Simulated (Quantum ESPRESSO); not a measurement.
# Magnetic state of BaCoS2 from several starts, part 2 of 2

A self-consistent run ends on one state, which hangs on the start. Several orders of BaCoS2 are started in Quantum ESPRESSO and their energies compared.

Quantum ESPRESSO 7.5; PBEsol; plane waves with GBRV 1.5 PBEsol potentials, no spin-orbit coupling.

So far, absolute magnetization (μB): step 2 (run 1, typed as ferro ++) 4.24.

### 3. Start 2: antiferro +−

File pw.in:

```
&CONTROL
  calculation = 'scf'
  prefix = 'pwscf'
  outdir = './tmp'
  pseudo_dir = './pseudo'
  disk_io = 'nowf'
/
&SYSTEM
  ibrav = 0
  nat = 8
  ntyp = 4
  ecutwfc = 40
  ecutrho = 280
  nbnd = 51
  occupations = 'smearing'
  smearing = 'fd'
  degauss = 0.00367493
  nspin = 2
  starting_magnetization(1) = 0
  starting_magnetization(2) = 0.1765
  starting_magnetization(3) = -0.1765
  starting_magnetization(4) = 0
/
&ELECTRONS
  conv_thr = 1.6d-08
  electron_maxstep = 150
  mixing_beta = 0.3
/
ATOMIC_SPECIES
Ba    137.3270 ba_pbesol_v1.uspp.F.UPF
Co1    58.9332 co_pbesol_v1.2.uspp.F.UPF
Co2    58.9332 co_pbesol_v1.2.uspp.F.UPF
S      32.0600 s_pbesol_v1.4.uspp.F.UPF
CELL_PARAMETERS angstrom
   3.2206500000   -3.2463000000    0.0000000000
   3.2206500000    3.2463000000    0.0000000000
   0.0000000000    0.0000000000    8.9406000000
ATOMIC_POSITIONS crystal
Ba      0.7500000000    0.2500000000    0.1981000000
Ba      0.2500000000    0.7500000000    0.8019000000
Co1     0.7500000000    0.2500000000    0.5932000000
Co2     0.2500000000    0.7500000000    0.4068000000
S       0.7500000000    0.2500000000    0.8496000000
S       0.2500000000    0.7500000000    0.1504000000
S       0.7500000000    0.7500000000    0.5000000000
S       0.2500000000    0.2500000000    0.5000000000
K_POINTS automatic
4 4 2 0 0 0
```

Started as:

```console
$ OMP_NUM_THREADS=1 mpirun -n 4 pw.x -nk 4 -in pw.in > pw.out
```

Log:

```text
[banner, memory and clock lines left out]
Program PWSCF v.7.5 starts

     Message from routine setup:
     using ibrav=0 with symmetry is DISCOURAGED, use correct ibrav instead

     bravais-lattice index     =            0
     lattice parameter (alat)  =       8.6415  a.u.
     unit-cell volume          =    1261.6109 (a.u.)^3
     number of atoms/cell      =            8
     number of atomic types    =            4
     number of electrons       =        78.00
     number of Kohn-Sham states=           51
     kinetic-energy cutoff     =      40.0000  Ry
     charge density cutoff     =     280.0000  Ry
     scf convergence threshold =      1.6E-08
     mixing beta               =       0.3000
     number of iterations used =            8  plain     mixing
     Exchange-correlation= SLA  PW   PSX  PSC
                           (   1   4  10   8   0   0   0)

     celldm(1)=   8.641453  celldm(2)=   0.000000  celldm(3)=   0.000000
     celldm(4)=   0.000000  celldm(5)=   0.000000  celldm(6)=   0.000000

     crystal axes: (cart. coord. in units of alat)
               a(1) = (   0.704297  -0.709906   0.000000 )
               a(2) = (   0.704297   0.709906   0.000000 )
               a(3) = (   0.000000   0.000000   1.955144 )

     reciprocal axes: (cart. coord. in units 2 pi/alat)
               b(1) = (  0.709928 -0.704319  0.000000 )
               b(2) = (  0.709928  0.704319 -0.000000 )
               b(3) = ( -0.000000  0.000000  0.511471 )

     PseudoPot. # 1 for Ba read from file:
     ba_pbesol_v1.uspp.F.UPF
     Pseudo is Ultrasoft + core correction, Zval = 10.0

     PseudoPot. # 2 for Co read from file:
     co_pbesol_v1.2.uspp.F.UPF
     Pseudo is Ultrasoft + core correction, Zval = 17.0

     PseudoPot. # 3 for Co read from file:
     co_pbesol_v1.2.uspp.F.UPF
     Pseudo is Ultrasoft + core correction, Zval = 17.0

     PseudoPot. # 4 for S  read from file:
     s_pbesol_v1.4.uspp.F.UPF
     Pseudo is Ultrasoft + core correction, Zval =  6.0

     atomic species   valence    mass     pseudopotential
     Ba               10.00   137.32700     Ba( 1.00)
     Co1              17.00    58.93320     Co( 1.00)
     Co2              17.00    58.93320     Co( 1.00)
     S                 6.00    32.06000     S ( 1.00)

     Starting magnetic structure
     atomic species   magnetization
     Ba              0.000
     Co1             0.176
     Co2            -0.176
     S               0.000

      4 Sym. Ops. (no inversion) found ( 2 have fractional translation)

   Cartesian axes

     site n.     atom                  positions (alat units)
         1        Ba     tau(   1) = (   0.7042966  -0.3549529   0.3873140  )
         2        Ba     tau(   2) = (   0.7042966   0.3549529   1.5678300  )
         3        Co1    tau(   3) = (   0.7042966  -0.3549529   1.1597914  )
         4        Co2    tau(   4) = (   0.7042966   0.3549529   0.7953526  )
         5        S      tau(   5) = (   0.7042966  -0.3549529   1.6610903  )
         6        S      tau(   6) = (   0.7042966   0.3549529   0.2940537  )
         7        S      tau(   7) = (   1.0564449   0.0000000   0.9775720  )
         8        S      tau(   8) = (   0.3521483   0.0000000   0.9775720  )

     number of k points=    14  Fermi-Dirac smearing, width (Ry)=  0.0037
                       cart. coord. in units 2pi/alat
        k(    1) = (   0.0000000   0.0000000   0.0000000), wk =   0.0312500
        k(    2) = (   0.0000000   0.0000000  -0.2557356), wk =   0.0312500
        k(    3) = (   0.1774820   0.1760797   0.0000000), wk =   0.1250000
        k(    4) = (   0.1774820   0.1760797  -0.2557356), wk =   0.1250000
        k(    5) = (  -0.3549641  -0.3521594   0.0000000), wk =   0.0625000
        [... 9 further k-points ...]

     Dense  grid:    99833 G-vectors     FFT dimensions: (  48,  48,  90)

     Smooth grid:    43153 G-vectors     FFT dimensions: (  36,  36,  72)

     Check: negative core charge=   -0.000011
     Generating pointlists ...
     new r_m :   0.2811 (alat units)  2.4288 (a.u.) for type    1
     new r_m :   0.2068 (alat units)  1.7869 (a.u.) for type    2
     new r_m :   0.2068 (alat units)  1.7869 (a.u.) for type    3
     new r_m :   0.2068 (alat units)  1.7869 (a.u.) for type    4

     Initial potential from superposition of free atoms

     starting charge      75.9722, renormalised to      78.0000

     negative rho (up, down):  9.954E-02 9.954E-02
     Starting wfcs are   68 randomized atomic wfcs

     Self-consistent Calculation

     iteration #  1     ecut=    40.00 Ry     beta= 0.30
     Davidson diagonalization with overlap
     ethr =  1.00E-02,  avg # of iterations =  3.6

     negative rho (up, down):  9.542E-02 9.542E-02

     total energy              =    -831.24408329 Ry
     estimated scf accuracy    <       7.17285384 Ry

     total magnetization       =     0.02 Bohr mag/cell
     absolute magnetization    =     6.45 Bohr mag/cell

     iteration #  2     ecut=    40.00 Ry     beta= 0.30
     Davidson diagonalization with overlap
     ethr =  9.20E-03,  avg # of iterations =  3.5

     negative rho (up, down):  9.459E-02 9.459E-02

     total energy              =    -832.10779496 Ry
     estimated scf accuracy    <      16.13830238 Ry

     total magnetization       =    -0.01 Bohr mag/cell
     absolute magnetization    =     0.77 Bohr mag/cell

     [... further iterations left out ...]

     iteration # 21     ecut=    40.00 Ry     beta= 0.30
     Davidson diagonalization with overlap
     ethr =  9.54E-11,  avg # of iterations =  2.0

     negative rho (up, down):  8.902E-02 8.902E-02

     total energy              =    -833.59415874 Ry
     estimated scf accuracy    <       0.00000008 Ry

     total magnetization       =     0.00 Bohr mag/cell
     absolute magnetization    =     3.54 Bohr mag/cell

     iteration # 22     ecut=    40.00 Ry     beta= 0.30
     Davidson diagonalization with overlap
     ethr =  9.54E-11,  avg # of iterations =  2.0

     negative rho (up, down):  8.902E-02 8.902E-02

     Magnetic moment per site  (integrated on atomic sphere of radius R)
     atom   1 (R=0.281)  charge=  7.3901  magn=  0.0116
     atom   2 (R=0.281)  charge=  7.3901  magn= -0.0116
     atom   3 (R=0.207)  charge= 15.0575  magn=  1.4638
     atom   4 (R=0.207)  charge= 15.0575  magn= -1.4627
     atom   5 (R=0.207)  charge=  3.7570  magn=  0.0690
     atom   6 (R=0.207)  charge=  3.7570  magn= -0.0690
     atom   7 (R=0.207)  charge=  3.7125  magn=  0.0000
     atom   8 (R=0.207)  charge=  3.7125  magn=  0.0000

     End of self-consistent calculation

     [... lines left out ...]
     the Fermi energy is     8.4931 ev

!    total energy              =    -833.59415876 Ry
     estimated scf accuracy    <       0.00000001 Ry
     smearing contrib. (-TS)   =      -0.00401208 Ry
     internal energy E=F+TS    =    -833.59014667 Ry

     The total energy is F=E-TS. E is the sum of the following terms:
     one-electron contribution =    -692.05818626 Ry
     hartree contribution      =     377.35992048 Ry
     xc contribution           =    -153.30137646 Ry
     ewald contribution        =    -365.59050443 Ry

     total magnetization       =     0.00 Bohr mag/cell
     absolute magnetization    =     3.54 Bohr mag/cell

     convergence has been achieved in  22 iterations
```

Wall time 78 s (4 MPI ranks of AMD EPYC 9R14 (Zen 4), shared host); peak memory 1.2 GiB.

Spin moment in the atom's sphere by atom:

```tsv
atom	spin moment in the atom's sphere (μB)
Ba1	0.01
Ba2	-0.01
Co3	1.46
Co4	-1.46
S5	0.07
S6	-0.07
S7	0.00
S8	0.00
```

This step gave:

```yaml
smearing_term_ts: 0.05459 eV
magnetization: 0 μB
absolute_magnetization: 3.535 μB
final_state: antiferromagnetic
```

### 4. Energies of the orders

An order is kept where moments of 0.15 μB or more survive with the typed signs; meshes match where a doubled cell samples the same k points as the first cell.

Orders:

```tsv
start	final state	typed order kept	energy over the lowest (meV a seeded atom)	largest site moment (μB)	net moment (μB a cell of the first run)	mesh matched	CPU time (s)
ferro ++	ferromagnetic	yes	1.931	1.694	4.174	yes	223.6
antiferro +-	antiferromagnetic	yes	0	1.464	0.001253	yes	311.1
```

### 5. Summary of results

- lowest state found: antiferromagnetic (from antiferro +-)
- largest site moment: 1.46 μB
- next state with moments: ferromagnetic, 1.93 meV a seeded atom higher

In words: The two lowest states lie so close that the mesh, the smearing, the functional or spin–orbit coupling could swap them. The smearing terms TS of the orders run from 25 to 27 meV a seeded atom, so the differences would change at a smaller width: an order with a larger TS is lowered more by the smearing. Only these 2 starts were compared; other wavevectors, canted and longer-period orders were not. No Hubbard term acts here. In such compounds local and semilocal functionals without one often delocalise the d electrons, and can shrink or lose moments and miss the size, sign and order of the couplings.

[Logs and program files are shortened in this print: banners, set-up blocks, solver, clock and traceback lines can be left out without a mark of their own.]

[Logs are printed without paths, hosts, clocks, repeated set-up lines and the standing remarks that a program may print on its own settings, such as how far it seeks lower states.]

[Hosts, paths, dates, database ids (printed as entryN), source tags and the programs' standing remarks are cut or masked in the printed files.]

[Where a cell is said to come from a database of computed structures, the database is the Materials Project.]
